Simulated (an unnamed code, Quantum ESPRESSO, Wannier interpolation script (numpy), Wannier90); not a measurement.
# MgPd: intrinsic spin Hall effect

Aim: the intrinsic spin Hall conductivity of MgPd and its change with filling.

Main program and level: unnamed code; PBE, plane waves, spinors with spin–orbit coupling; Wannier interpolation.

### 1. Set-up

Symmetry: Pm-3m, No. 221, cubic system. Conventional cell: a = 3.160 Å, b = 3.160 Å, c = 3.160 Å, α = 90.00°, β = 90.00°, γ = 90.00°. Nearest to Mg lie 8 Pd at 2.74 Å. Nearest to Pd lie 8 Mg at 2.74 Å. Farther neighbours are not listed.

The cell is taken from the Crystallography Open Database. 

### 2. SCF on spinors

A spin Hall current needs spin–orbit coupling here, so the states are spinors from the start. The run fixes the density and the energy scale for the windows of the Wannier step. A path through the zone is solved too, as a test for the model.

Contents of input.yaml:

```yaml
crystal:
  lattice:
    - [3.16, 0.0, 0.0]
    - [0.0, 3.16, 0.0]
    - [0.0, 0.0, 3.16]
  atoms:
    - { symbol: Mg, position: [0.0, 0.0, 0.0] }
    - { symbol: Pd, position: [0.5, 0.5, 0.5] }
kpoints:
  mp_grid: { grid: [7, 7, 7] }
  band_path:
    path:
      - [0.0, 0.0, 0.0]
      - [0.0, 0.5, 0.0]
      - [0.5, 0.5, 0.0]
      - [0.0, 0.0, 0.0]
      - [0.5, 0.5, 0.5]
      - [0.0, 0.5, 0.0]
    npoints: 15
scf:
  occupations: { method: fermi_dirac, width: 0.05 }
  n_extra_bands: 16
  max_iter: 120
  lower_state_search: "off"
hamiltonian:
  xc: pbe
  pseudopotentials: { kind: paw_fr, paw: { folder: soft_1 } }
magnetization:
  noncollinear: true
  spin_orbit: true
output:
  write_bands: true
  eigenvalues: true
checkpoint:
  write: ck
```

Launch:

```bash
$ dft run input.yaml --threads 4 --pin off --max-ram 9216MiB --backend cpu --events-out ev --progress --plain --runs-dir out
```

Numbers of over 12 decimals in the logs are rounded to 6 here.

Log:

```text
scf.n_extra_bands = 16 over 28 filled bands (N_el = 28.0): the run solves 44 bands
Engine: dft, x86_64-unknown-linux-gnu
Pseudopotentials: kind: paw_fr
Pseudopotential: Mg, paw, valence charge 10, recommended cutoff 420 eV (normal), soft_1/Mg.paw
Pseudopotential: Pd, paw, valence charge 18, recommended cutoff 420 eV (normal), soft_1/Pd.paw
Functional definition: PBE
  parameter kappa = 0.804
  parameter beta = 0.066725
  exchange = pbe_x(kappa = kappa, mu = beta*pi^2/3)
  correlation = pbe_c(beta = beta)
non-collinear run that drives no moment, with spin-orbit: no starting moment large enough to seed its density (crystal.atoms[].spin), no starting occupations that ask for one, no magnetisation constraint and no magnetic field, so the semilocal B_xc is pinned to zero
Crystal: 2 atoms, lattice volume = 31.554 Å³
Basis set: ecut = 420 eV, 619 PW (Γ)
Bands: 44, of which v1, the nominal top of the filled ones, is band 28 counted from 1 (27 counted from 0)
Symmetry: 48 space group operations + 48 with time reversal
Magnetic group: BNS 221.93 (UNI 1595), of the structure as read, at distance tolerance 3.2e-5 Å
k-points: 20 of 343
Projection manifold: j_resolved (fully-relativistic pseudo-atomic orbitals)
Non-local potential: Mg, projectors of the file, resolved by j, l = 0: 3, l = 1: 4, l = 2: 2
Non-local potential: Pd, projectors of the file, resolved by j, l = 0: 2, l = 1: 4, l = 2: 4, l = 3: 2
PAW form: soft (Blöchl's): semilocal exchange-correlation on the pseudo side does not see the compensation charge
PAW one-centre angular grid: Mg, 110 points (default); XC on 96 Gauss nodes
PAW one-centre angular grid: Pd, 590 points (default); XC on 96 Gauss nodes
Initial density: superposition of atomic densities (chi_scale 0.1, normalization cell, long waves kept (reshape's long-wave potential 0.00 eV rms))
Initial wavefunctions: pseudopotential atomic-orbital guess
Functional: x = pbe(κ = 0.804, μ = 0.219515), c = pbe(β = 0.066725)
SCF iter   1: F=—  HF=-8905.452570 eV  |F-HF|=—  |Δ(HF+E_count)|=         —  Δρ=2.58e-1  dr2=2.90e1  dr2_m=0.00e0 (ungated)  ethr=3.10e-3  |M|=0.00e0 ∫|m|=0.00e0 μB  |m|>n=0.0e0 m-floor=0.0e0 τ_xc=0.0e0  β_m=0.30  ⟨swp⟩=6.6  Hψ=2062  notcnv=0  defer=90
preconditioner: auto → none  [insulator: Δε(μ)=0.656 eV  Ē_g=11.705 eV  σ=0.050 eV  W_gap=0.57  n_scr=6 (ndim 8)  ℏωp=22.9 eV  f_vac=0.000  D(μ)=0.59/eV (n_scr^D=0)  ε∞_Penn≈4.8]
SCF iter   2: F=—  HF=-8901.236272 eV  |F-HF|=—  |Δ(HF+E_count)|=    4.22e0  Δρ=1.21e-1  dr2=4.37e0  dr2_m=0.00e0 (ungated)  ethr=3.10e-3  |M|=0.00e0 ∫|m|=0.00e0 μB  |m|>n=0.0e0 m-floor=0.0e0 τ_xc=0.0e0  β_m=0.26  ⟨swp⟩=3.8  Hψ=1052  notcnv=0  defer=184
SCF iter   3: F=—  HF=-8900.261059 eV  |F-HF|=—  |Δ(HF+E_count)|=   9.75e-1  Δρ=3.22e-2  dr2=1.41e-1  dr2_m=0.00e0 (ungated)  ethr=3.10e-3  |M|=0.00e0 ∫|m|=0.00e0 μB  |m|>n=0.0e0 m-floor=0.0e0 τ_xc=0.0e0  β_m=0.44  ⟨swp⟩=2.1  Hψ=802  notcnv=0  defer=194
SCF iter   4: F=—  HF=-8900.258704 eV  |F-HF|=—  |Δ(HF+E_count)|=   2.36e-3  Δρ=1.51e-2  dr2=9.05e-2  dr2_m=0.00e0 (ungated)  ethr=5.03e-4  |M|=0.00e0 ∫|m|=0.00e0 μB  |m|>n=0.0e0 m-floor=0.0e0 τ_xc=0.0e0  β_m=0.50  ⟨swp⟩=2.1  Hψ=820  notcnv=0  defer=194
SCF iter   5: F=—  HF=-8900.244249 eV  |F-HF|=—  |Δ(HF+E_count)|=   1.45e-2  Δρ=2.26e-3  dr2=1.49e-3  dr2_m=0.00e0 (ungated)  ethr=3.23e-4  |M|=0.00e0 ∫|m|=0.00e0 μB  |m|>n=0.0e0 m-floor=0.0e0 τ_xc=0.0e0  β_m=0.57  ⟨swp⟩=2.1  Hψ=489  notcnv=0  defer=194
SCF iter   6: F=—  HF=-8900.244245 eV  |F-HF|=—  |Δ(HF+E_count)|=   3.73e-6  Δρ=2.41e-4  dr2=7.83e-6  dr2_m=0.00e0 (ungated)  ethr=5.31e-6  |M|=0.00e0 ∫|m|=0.00e0 μB  |m|>n=0.0e0 m-floor=0.0e0 τ_xc=0.0e0  β_m=0.73  ⟨swp⟩=1.6  Hψ=457  notcnv=0  defer=194
SCF iter   7: F=—  HF=-8900.244258 eV  |F-HF|=—  |Δ(HF+E_count)|=   1.33e-5  Δρ=7.51e-5  dr2=2.36e-6  dr2_m=0.00e0 (ungated)  ethr=2.80e-8  |M|=0.00e0 ∫|m|=0.00e0 μB  |m|>n=0.0e0 m-floor=0.0e0 τ_xc=0.0e0  β_m=0.76  ⟨swp⟩=2.1  Hψ=517  notcnv=0  defer=194
SCF iter   8: F=—  HF=-8900.244258 eV  |F-HF|=—  |Δ(HF+E_count)|=   2.01e-7  Δρ=2.85e-5  dr2=3.87e-7  dr2_m=0.00e0 (ungated)  ethr=8.44e-9  |M|=0.00e0 ∫|m|=0.00e0 μB  |m|>n=0.0e0 m-floor=0.0e0 τ_xc=0.0e0  β_m=0.88  ⟨swp⟩=1.1  Hψ=348  notcnv=0  defer=194
SCF iter   9: F=-8900.244258 eV  HF=-8900.244258 eV  |F-HF|=4.72e-8  |Δ(HF+E_count)|=   6.49e-8  Δρ=1.10e-5  dr2=5.71e-8  dr2_m=0.00e0 (ungated)  ethr=3.57e-10  |M|=0.00e0 ∫|m|=0.00e0 μB  |m|>n=0.0e0 m-floor=0.0e0 τ_xc=0.0e0  ⟨swp⟩=9.4  Hψ=1802  notcnv=0
SCF 1 converged in 9 iterations: F = -8900.244258 eV  dr2 = 5.71e-8
  greatest PAW one-centre occupation: 1.000 electrons in one spin orbital (limit 2), on the Mg atom at site 0 (counted from 0), in its partial waves of l = 0
NSCF: frozen V_eff on 76 k-points
SCF converged after 9 iterations
Magnetization: |M| = 0.0000 μB,  M = (+0.0000, +0.0000, +0.0000) μB
Absolute magnetization: 0.0000 μB (∫|m|)
  site 0: m = (+0.0000, +0.0000, +0.0000) μB, |m| = 0.0000 μB  (R = 1.13 Å)
  site 1: m = (+0.0000, +0.0000, +0.0000) μB, |m| = 0.0000 μB  (R = 1.13 Å)
Free energy (F): -8900.244258 eV
Harris-Foulkes:  -8900.244258 eV  (|F-HF|=4.72e-8)
Internal energy: -8900.235741 eV  (E = F + TS)
E sigma→0 (E₀):  -8900.240000 eV
Entropy (-TS):   -0.008516 eV (-4.258 meV/atom)
Fermi energy:    13.808962 eV
--- Per-component energies (eV) ---
  E_band       = -528.668015
  E_kinetic    = 521.866926
  E_local      = -3682.247673  (includes V_loc(G=0)·N_el)
  E_nonlocal   = 564.552756
  E_hartree    = 1374.161603
  E_xc         = -166.317722
  E_vxc        = -211.053998  (∫ρ·V_xc dr)
  E_paw        = -4113.500020  (= ΣΔE_a)
  E_vpaw       = -470.096874  (= ΣTr[D̂ρ^β])
  E_aug_tail   = 0.000085  (compensation charges beyond the density's cutoff)
  E_ewald      = -3398.751696
  E_smearing   = -0.008516  (= −TS)
  E_closure    = 0.000000  (closes the sum)
  Σ components = -8900.244258   (vs F -8900.244258, Δ=0.00e0)
--- Band table (eV; the first three rows and the last of 20) ---
  k-point 0: bands = [... 24 lower, 11.4354, 11.4354, 11.7146, 11.7146, 20.3978, 20.3978, 20.7308, 20.7308, ... 12 higher]
  k-point 1: bands = [... 24 lower, 11.3675, 11.3675, 11.6398, 11.6398, 18.4533, 18.4533, 20.9648, 20.9648, ... 12 higher]
  k-point 2: bands = [... 24 lower, 11.0979, 11.0979, 11.6215, 11.6215, 15.6308, 15.6308, 22.1295, 22.1295, ... 12 higher]
  k-point 19: bands = [... 24 lower, 12.0636, 12.0636, 15.4199, 15.4199, 17.0063, 17.0063, 17.2278, 17.2278, ... 12 higher]
```

It took 4 s on 4 threads of Intel Xeon Platinum 8259CL at 2.50GHz (Skylake/Cascade Lake), shared host; peak memory 0.45 GiB.

Reading the cycles: dr2 is the Hartree energy of the density residual (eV), the measure of convergence; HF is the Harris–Foulkes estimate of the energy, which meets the free energy F at convergence.

Numbers from this step:

- Fermi energy: 13.81 eV

The run, held to time reversal, converged; its Fermi energy lies at 13.81 eV on this program's zero.

### 3. Wannier functions

The dense sums are done on a tight-binding model made from this coarse mesh. The frozen window covers the Fermi energy, where the model has to be best; the outer window reaches high to give the trial orbitals states to project on.

Trial orbitals: Mg 3s, Mg 3p, Pd 5s, Pd 5p and Pd 4d (26 spinor functions). The windows are counted from the Fermi energy of the run before: outer to 39.5 eV above it, frozen to 3.0 eV.

input.yaml, the sections that differ from step 2:

```yaml
kpoints:
  mp_grid: { grid: [7, 7, 7] }
checkpoint:
  read: ck
output:
  wannier:
    kmesh: [4, 4, 4]
    projections:
      - { species: Mg, l: s, shell: 3 }
      - { species: Mg, l: p, shell: 3 }
      - { species: Pd, l: s, shell: 5 }
      - { species: Pd, l: p, shell: 5 }
      - { species: Pd, l: d, shell: 4 }
    seedname: w
    disentanglement: { window: [5.81, 53.36], frozen_window: [5.81, 16.81] }
# crystal, scf, hamiltonian, magnetization: as in step 2
```

Log:

```text
Mg: the file doesn't list 3p, so it is added from the neutral free atom; the dataset's partial waves leave at most 1.3e-2 of an orbital's norm unspanned inside its sphere
Pd: the file doesn't list 5s, so it is added from the neutral free atom; the dataset's partial waves leave at most 4.1e-3 of an orbital's norm unspanned inside its sphere
Pd: the file doesn't list 5p, so it is added from the neutral free atom; the dataset's partial waves leave at most 1.6e-2 of an orbital's norm unspanned inside its sphere
[...]
Crystal: 2 atoms, lattice volume = 31.554 Å³
Basis set: ecut = 420 eV, 619 PW (Γ)
Bands: 44, of which v1, the nominal top of the filled ones, is band 28 counted from 1 (27 counted from 0)
Symmetry: 48 space group operations + 48 with time reversal
[...]
k-points: 20 of 343
Projection manifold: j_resolved (fully-relativistic pseudo-atomic orbitals)
[...]
Stability of the state it starts from, as read at its close in the noncollinear treatment: not read negative (Ritz values of 1 − χ₀K, real part plus size of imaginary part, from 0.98 to 1.0, by its mixing steps under the symmetry group of the SCF that read it)
[...]
iter 1 solved again at ethr=5.59e-7 eV; its pass at ethr=3.10e-3 eV (dr2=1.56e-4 eV) is discarded
SCF iter   1: F=—  HF=-8900.244257 eV  |F-HF|=—  |Δ(HF+E_count)|=         —  Δρ=1.12e-5  dr2=5.84e-8  dr2_m=0.00e0 (ungated)  ethr=5.59e-7  |M|=0.00e0 ∫|m|=0.00e0 μB  |m|>n=0.0e0 m-floor=0.0e0 τ_xc=0.0e0  β_m=0.30  ⟨swp⟩=3.8  Hψ=3154  notcnv=0
eigensolver tolerance schedule: the retry pair's looser diagonalisation over-reported the residual by 2678.99 of it (diagonalisation noise at 0.93 of the residual, at the tolerance the schedule requests for it); recorded, not acted on — ethr = c·dr2/N_el stays at c = 1.0e-1
[...]
SCF iter   2: F=—  HF=-8900.244258 eV  |F-HF|=—  |Δ(HF+E_count)|=   3.24e-7  Δρ=6.22e-6  dr2=8.35e-9  dr2_m=0.00e0 (ungated)  ethr=2.09e-10  |M|=0.00e0 ∫|m|=0.00e0 μB  |m|>n=0.0e0 m-floor=0.0e0 τ_xc=0.0e0  β_m=0.27  ⟨swp⟩=6.3  Hψ=1480  notcnv=0
SCF iter   3: F=-8900.244258 eV  HF=-8900.244258 eV  |F-HF|=5.93e-10  |Δ(HF+E_count)|=   1.75e-9  Δρ=2.37e-6  dr2=9.82e-10  dr2_m=0.00e0 (ungated)  ethr=2.98e-11  |M|=0.00e0 ∫|m|=0.00e0 μB  |m|>n=0.0e0 m-floor=0.0e0 τ_xc=0.0e0  ⟨swp⟩=1.0  Hψ=1073  notcnv=0
SCF 1 converged in 3 iterations: F = -8900.244258 eV  dr2 = 9.82e-10
[...]
NSCF: frozen V_eff on 12 k-points
WARN: eigensolver did not converge (k=11): 2 band(s) unlocked after 20 sweeps at ethr=2.42e-12 eV (storage-precision floor; scheduled 1.00e-12 eV) (lowest unlocked band 42, counted from 0; max residual 1.33e-4 eV among the unlocked bands, 1.33e-4 eV over every band; other slots of this pass that fall short are told together in one closing line; warning suppressed until the next SCF loop or pass starts)
the Wannier pass solved 12 of the 64 points of its mesh, and has the states at the others by symmetry: states obtained by the crystal's operations at points that were solved too leave a residual of 3.65e-13 eV (read by the count's bands and the next), within 5.56e-6 eV
[...]
SCF converged after 3 iterations
Magnetization: |M| = 0.0000 μB,  M = (+0.0000, +0.0000, +0.0000) μB
Absolute magnetization: 0.0000 μB (∫|m|)
  site 0: m = (+0.0000, +0.0000, +0.0000) μB, |m| = 0.0000 μB  (R = 1.13 Å)
  site 1: m = (+0.0000, +0.0000, +0.0000) μB, |m| = 0.0000 μB  (R = 1.13 Å)
Free energy (F): -8900.244258 eV
[...]
Internal energy: -8900.235740 eV  (E = F + TS)
E sigma→0 (E₀):  -8900.239999 eV
Entropy (-TS):   -0.008518 eV (-4.259 meV/atom)
Fermi energy:    13.809051 eV
[...]
--- Band table (eV; the first three rows and the last of 20) ---
  k-point 0: bands = [... 24 lower, 11.4355, 11.4355, 11.7148, 11.7148, 20.3978, 20.3978, 20.7308, 20.7308, ... 12 higher]
  k-point 1: bands = [... 24 lower, 11.3676, 11.3676, 11.6400, 11.6400, 18.4533, 18.4533, 20.9648, 20.9648, ... 12 higher]
  k-point 2: bands = [... 24 lower, 11.0981, 11.0981, 11.6217, 11.6217, 15.6308, 15.6308, 22.1295, 22.1295, ... 12 higher]
  k-point 19: bands = [... 24 lower, 12.0638, 12.0638, 15.4200, 15.4200, 17.0063, 17.0063, 17.2278, 17.2278, ... 12 higher]
```

It took 8.4 s on 4 threads; peak memory 0.55 GiB; 23 s of CPU time.

The run warns that some states missed the solver's threshold; the test on the path below shows whether that reached the model.

The run wrote the overlaps, projections and energies for the next step.

### 4. Interpolation on dense meshes

The spin Berry curvature peaks sharply where spin–orbit coupling splits states near the Fermi energy, so the sum is repeated on finer meshes, and a temperature smooths the occupation step.

A script picks the subspace from the projections, lowers the spread by a short descent, and takes spin and orbital operators from the orthonormalised projections. Pairs of states closer than 0.02 eV are damped in the spin and orbital sums (the key broadening serves the optics alone). Meshes are rounded to multiples of the Wannier mesh, and the results are averaged over the point group, which imposes its zeros and equalities. The tops of the windows are set anew from the energies on the Wannier mesh. The key l_leaves_out drops the listed p shells from the orbital operator. 

Contents of berry.in:

```
seed = w
model = projections
fermi_energy = 13.80896
temperature = 300
threads = 4
electrons = 12
meshes = 32 32 32  68 68 68  100 100 100
reduce_mesh = true
outer_window = 5.81 52.27
frozen_window = 5.81 16.81
subspace_iterations = 15
spread_steps = 150
start = atomic
l_leaves_out = 2 4  # p shells of the metals
broadening = 0.2
bands_file = bands.tsv
path = 0 0 0  0 0.5 0  0.5 0.5 0  0 0 0  0.5 0.5 0.5  0 0.5 0
check_window = 1.5
```

Launch:

```bash
$ python berry.py berry.in
```

Log:

```text
Wannier interpolation of Berry-phase quantities

 bands 84, functions 26, k-points 64 (4 4 4), neighbours 6
 states in the outer window: 54 to 66; frozen: 12 to 16
 subspace: Omega_I = 21.0288 A^2 after 15 iterations; least singular value of the projections 5.48e-02; spread descent 44 steps; share on the trial orbitals 0.9815
 total spread 34.3401 A^2
   n      centre (A)                     spread (A^2)
   1    0.0000    0.0000    0.0000     1.4595
   2    0.0000    0.0000    0.0000     1.4595
   3    0.0000    0.0000    0.0000     1.6034
   4    0.0000    0.0000    0.0000     1.6034
   5    0.0000    0.0000    0.0000     1.6036
   6    0.0000    0.0000    0.0000     1.6036
[...]
sums are averaged over 96 operations of the point group (48 with time reversal)
 Fermi level of the model for 12 electrons at 300 K: 13.5918 eV (-217 meV from the typed one)

 bands on the path within 1.5 eV of the Fermi level: miss against the run's own, r.m.s. 95.0 meV, largest 421 meV (266 levels)
 model ready after 8 s

 anomalous Hall conductivity at the Fermi level (S/cm)
   mesh            T = 0: yz          zx          xy    |  T: yz          zx          xy       seconds   points summed
   32   32   32          0.0         0.0         0.0  |         0.0         0.0         0.0      13.5     32768
   68   68   68          0.0         0.0         0.0  |         0.0         0.0         0.0       4.6     10560
  100  100  100          0.0         0.0         0.0  |         0.0         0.0         0.0      12.1     29120
 mesh 32 32 32: spin Hall z:xy x:yz y:zx     112.2     112.2     112.2; orbital     642.4     642.4     642.4; Nernst   0.000   0.000   0.000
 mesh 68 68 68: spin Hall z:xy x:yz y:zx     165.0     165.0     165.0; orbital     768.0     768.0     768.0; Nernst   0.000   0.000   0.000
 mesh 100 100 100: spin Hall z:xy x:yz y:zx     142.6     142.6     142.6; orbital     687.8     687.8     687.8; Nernst   0.000   0.000   0.000
 largest part removed by the averaging on the shifted mesh 32 32 32 (noise of model and mesh): ahc 0, shc 9, ohc 204

 at the Fermi level, T = 300 K: states below 12.000, density of states 0.823 /eV a cell
[...]
plasma energies xx yy zz (eV):    7.465    7.465    7.465
[...]
spin Hall conductivity ((hbar/e) S/cm); rows current, columns field
   x         0.0        0.0        0.0
             0.0        0.0      142.6
             0.0     -142.6        0.0
   y         0.0        0.0     -142.6
             0.0        0.0        0.0
           142.6        0.0        0.0
   z         0.0      142.6        0.0
          -142.6        0.0        0.0
             0.0        0.0        0.0
 orbital (atom-centred) Hall conductivity ((hbar/e) S/cm); rows current, columns field
   x         0.0        0.0        0.0
             0.0        0.0      687.8
             0.0     -687.8        0.0
   y         0.0        0.0     -687.8
             0.0        0.0        0.0
           687.8        0.0        0.0
   z         0.0      687.8        0.0
          -687.8        0.0        0.0
             0.0        0.0        0.0
[...]
done after 38 s
```

The job ended after 38 s (4 threads; peak memory 0.26 GiB; 2.2 min of CPU time).

The model misses the run's bands near the Fermi energy by more than 50 meV r.m.s. or 400 meV, so its sums are not taken as properties.

This step gave:

```
least singular value of the projections            : 0.05476
miss along the path near the Fermi energy, r.m.s.  : 0.09501 eV
miss along the path near the Fermi energy, largest : 0.4208 eV
```

(Part 1 of 2 ends here.)

[Logs and program files are shortened in this print: banners, set-up blocks, solver, clock and traceback lines can be left out without a mark of their own.]

[Logs are printed without paths, hosts, clocks, repeated set-up lines and the standing remarks that a program may print on its own settings, such as how far it seeks lower states.]

[Hosts, paths, dates, database ids (printed as entryN), source tags and the programs' standing remarks are cut or masked in the printed files.]

[Where a cell is said to come from a database of computed structures, the database is the Materials Project.]

[Lattice constants of own cells that a recipe calls measured were typed without a cited source.]

[This study's Quantum ESPRESSO runs used version 7.5.]
